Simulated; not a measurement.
## Starting-point dependence of the GW gap of Ge3N4 (P6_3/m)

How much of the starting functional survives in the G0W0 gap of Ge3N4 (P6_3/m)?

Method: G0W0 on several functionals, plane waves, PAW.

Report form: the programs' logs are mostly left out.

In doubt: masses and optical values from hybrid runs of this build are listed as unsure (steps 3, 4), which bears on the screening that GW takes from such a start.

### 1. Set-up

The structure is hexagonal, space group P6_3/m (No. 176). Conventional cell: a = 8.051 Å, b = 8.051 Å, c = 3.084 Å, α = 90.00°, β = 90.00°, γ = 120.00°. Ge has 4 N at 1.83 to 1.85 Å nearest. Nearest to N lie 3 Ge at 1.83 Å. Nearest to N lie 3 Ge at 1.84 to 1.85 Å. Farther neighbours and most contacts between anions are not listed.

As a file:

```
Ge N
1.0
     8.05093    0.00000    0.00000
    -4.02547    6.97231    0.00000
     0.00000    0.00000    3.08352
Ge N
6 8
Direct
  0.82915 0.23548 0.75000
  0.59366 0.82915 0.25000
  0.23548 0.40634 0.25000
  0.76452 0.59366 0.75000
  0.40634 0.17085 0.75000
  0.17085 0.76452 0.25000
  0.66667 0.33333 0.75000
  0.33333 0.66667 0.25000
  0.66963 0.97272 0.75000
  0.69691 0.66963 0.25000
  0.97272 0.30309 0.25000
  0.02728 0.69691 0.75000
  0.33037 0.02728 0.25000
  0.30309 0.33037 0.75000
```

The cell and positions are those that the Materials Project relaxed with its own functionals (PBE, PBE+U or r2SCAN), kept fixed. The default PAW set here is soft_2. Its files were made with PBE.

### 2. G0W0 on PBE

Now the one-shot GW correction: screening in the RPA, then the self-energy of the levels asked for.

This step: G0W0 on PBE, plane waves, PAW.

input.yaml

```yaml
crystal:
  lattice:
    - [8.0509314886, 0.0, 0.0]
    - [-4.0254657443, 6.9723111933, 0.0]
    - [0.0, 0.0, 3.08352139]
  atoms:
    - { symbol: Ge, position: [0.8291483, 0.2354845, 0.75] }
    - { symbol: Ge, position: [0.5936638, 0.8291483, 0.25] }
    - { symbol: Ge, position: [0.2354845, 0.4063362, 0.25] }
    - { symbol: Ge, position: [0.7645155, 0.5936638, 0.75] }
    - { symbol: Ge, position: [0.4063362, 0.1708517, 0.75] }
    - { symbol: Ge, position: [0.1708517, 0.7645155, 0.25] }
    - { symbol: "N", position: [0.66666667, 0.33333333, 0.75] }
    - { symbol: "N", position: [0.33333333, 0.66666667, 0.25] }
    - { symbol: "N", position: [0.6696316, 0.97271698, 0.75] }
    - { symbol: "N", position: [0.69691462, 0.6696316, 0.25] }
    - { symbol: "N", position: [0.97271698, 0.30308538, 0.25] }
    - { symbol: "N", position: [0.02728302, 0.69691462, 0.75] }
    - { symbol: "N", position: [0.3303684, 0.02728302, 0.25] }
    - { symbol: "N", position: [0.30308538, 0.3303684, 0.75] }
kpoints:
  mp_grid: { grid: [3, 3, 4] }
hamiltonian:
  xc: pbe
scf:
  occupations: { method: fixed }
gw:
  n_empty_bands: 369
  ecut_chi: 96
  qp_bands: [v4, c4]
  qp_kpoints: band_edges
  screening: { model: contour_deformation }
```

The run is started by

```sh
$ dft run input.yaml --threads 2 --pin off --max-ram 92160MiB --backend cuda --events-out ev --progress --plain --runs-dir out --devices 1 --max-vram 13GiB  # rebuilt from the run's record
```

The job ended after 18 s (1 × NVIDIA H100 80GB HBM3 (shared by 6 runs) with 2 threads of AMD EPYC 7R13 (Zen 3), shared host; peak memory 1.5 GiB).

Numbers from this step:

- bands summed: 431
- RPA ε∞ on this mesh (eigenvalues): 4.889, 4.889, 5.521
- plane waves in the screening matrix: 377
- q-points in the mesh: 36
- G0W0 gap on the mesh: 3.642 eV
- k of the valence top: 0, 0, 0
- k of the conduction bottom: 0, 0, 0
- starting gap on the mesh: 2.161 eV
- Z at the valence top: 0.7670
- Z at the conduction bottom: 0.8080
- least direct G0W0 gap on the computed points: 3.642 eV

The gap on the mesh goes from 2.16 eV to 3.64 eV, a correction of +1.48 eV. Between the two edge states, bare exchange in place of the xc potential would open the gap by 9.06 eV, and correlation takes back 7.58 eV.

### 3. G0W0 on HSE06

The same correction from a different start measures what one shot leaves open.

This step: G0W0 on HSE06, plane waves, PAW.

Edit input.yaml of step 2 so:

```diff
@@ -23,3 +23,3 @@
 hamiltonian:
-  xc: pbe
+  xc: hse06
 scf:
```

It took 64 s on 1 × NVIDIA H100 80GB HBM3 (shared by 6 runs) with 2 threads; peak memory 2.3 GiB.

This step gave:

- bands summed: 431
- RPA ε∞ on this mesh (eigenvalues): 3.929, 3.929, 4.335
- plane waves in the screening matrix: 377
- q-points in the mesh: 36
- G0W0 gap on the mesh: 4.310 eV
- k of the valence top: 0, 0, 0
- k of the conduction bottom: 0, 0, 0
- starting gap on the mesh: 3.676 eV
- Z at the valence top: 0.7985
- Z at the conduction bottom: 0.8348
- least direct G0W0 gap on the computed points: 4.310 eV

Against the run with 3×3×4 mesh, 369 empty bands, screening to 96 eV on PBE, the gap moves by +0.67 eV, while the start moved by +1.52 eV.

### 4. G0W0 on PBE0

This step: G0W0 on PBE0, plane waves, PAW.

Edit input.yaml of step 3 so:

```diff
@@ -23,3 +23,3 @@
 hamiltonian:
-  xc: hse06
+  xc: pbe0
 scf:
```

It took 2.1 min on 1 × NVIDIA H100 80GB HBM3 (shared by 6 runs) with 2 threads; peak memory 2.3 GiB; 2.8 min of CPU time.

This step gave:

```yaml
bands_summed: 431
rpa_eps_infinity_on_this_mesh_eigenvalues: 3.708, 3.708, 4.055
plane_waves_in_the_screening_matrix: 377
g0w0_gap_on_the_mesh: 4.519 eV
k_of_the_valence_top: 0, 0, 0
k_of_the_conduction_bottom: 0, 0, 0
starting_gap_on_the_mesh: 4.409 eV
least_direct_g0w0_gap_on_the_computed_points: 4.519 eV
```

Against the run with 3×3×4 mesh, 369 empty bands, screening to 96 eV on HSE06, the gap moves by +0.21 eV, while the start moved by +0.73 eV.

### 5. Side by side

All on the 3×3×4 mesh with 369 empty bands and screening to 96 eV. Times are wall times on 1 × NVIDIA H100 80GB HBM3 (shared by 6 runs) with 2 threads of AMD EPYC 7R13 (Zen 3), shared host, good to a factor of about two.

```tsv
start	starting gap (eV)	shift (eV)	G0W0 gap (eV)	RPA ε∞ (harmonic mean)	Z (valence, conduction)	time
PBE	2.16	+1.48	3.64	5.08	0.77, 0.81	18 s
HSE06	3.68	+0.63	4.31	4.06	0.80, 0.83	64 s
PBE0	4.41	+0.11	4.52	3.82	0.81, 0.84	2.1 min
```

How the two edges are built up, in eV (the quasiparticle level is the starting level plus Σx plus Σc less Vxc):

```tsv
run	edge	start	Σx	Σc	Vxc	Z	QP
PBE	valence top	8.88	-22.51	3.79	-18.24	0.77	8.41
PBE	conduction bottom	11.04	-12.85	-3.79	-17.65	0.81	12.05
HSE06	valence top	7.93	-22.50	3.46	-19.15	0.80	8.03
HSE06	conduction bottom	11.61	-12.11	-3.70	-16.55	0.83	12.34
PBE0	valence top	7.53	-22.51	3.34	-19.55	0.81	7.92
PBE0	conduction bottom	11.94	-12.10	-3.61	-16.21	0.84	12.44
```

For a hybrid start, Vxc holds its share of exact exchange.

### 6. What came out

| Quantity | Value |
| --- | --- |
| G0W0@PBE | 3.64 eV (start 2.16 eV) |
| G0W0@HSE06 | 4.31 eV (start 3.68 eV) |
| G0W0@PBE0 | 4.52 eV (start 4.41 eV) |
| known limits | not at the basis limit; no spin-orbit coupling; coarse k mesh |

**Reading.** The starting gaps span 2.25 eV and the G0W0 gaps 0.88 eV. Between PBE and PBE0, 0.88 eV of the 2.25 eV survives, 39 %. PBE0 screens less than PBE (ε∞ 3.82 against 5.08). Of the 0.88 eV by which its G0W0 gap is higher, the correlation part gives +0.63 eV, and exchange with the one-particle terms, which follow the orbitals, +0.25 eV. The smallest correction, +0.11 eV, is on PBE0, the start nearest to reproducing itself. Bands and cutoff are finite, so the gap is not at the basis limit. The miss can reach some tenths of an eV and take either sign; the mesh is an error of its own. The 3×3×4 mesh is coarse for this cell (its supercell is 12 Å along the shortest edge). The RPA ε∞ on it, from the PBE start, is 4.89 and 5.52; such meshes misread the long-range screening, most where the gap is narrow. The program warns that the mesh is coarse for exact exchange, which bears on the hybrid start's gap. The many-body steps are scalar-relativistic: spin-orbit coupling is not in them.

[Paths, hosts, dates, memory and timing lines, banners, echoed tables and standing remarks are left out of the program output.]

[Logs are printed without paths, hosts, clocks, repeated set-up lines and the standing remarks that a program may print on its own settings, such as how far it seeks lower states.]

[Runs of the session that timed out or met a known fault of the program may be left out.]

[Cells called generated may have been cut or substituted from an entry of the Crystallography Open Database or the Materials Project.]

[Hosts, paths, dates, database ids (printed as entryN), source tags and the programs' standing remarks are cut or masked in the printed files.]
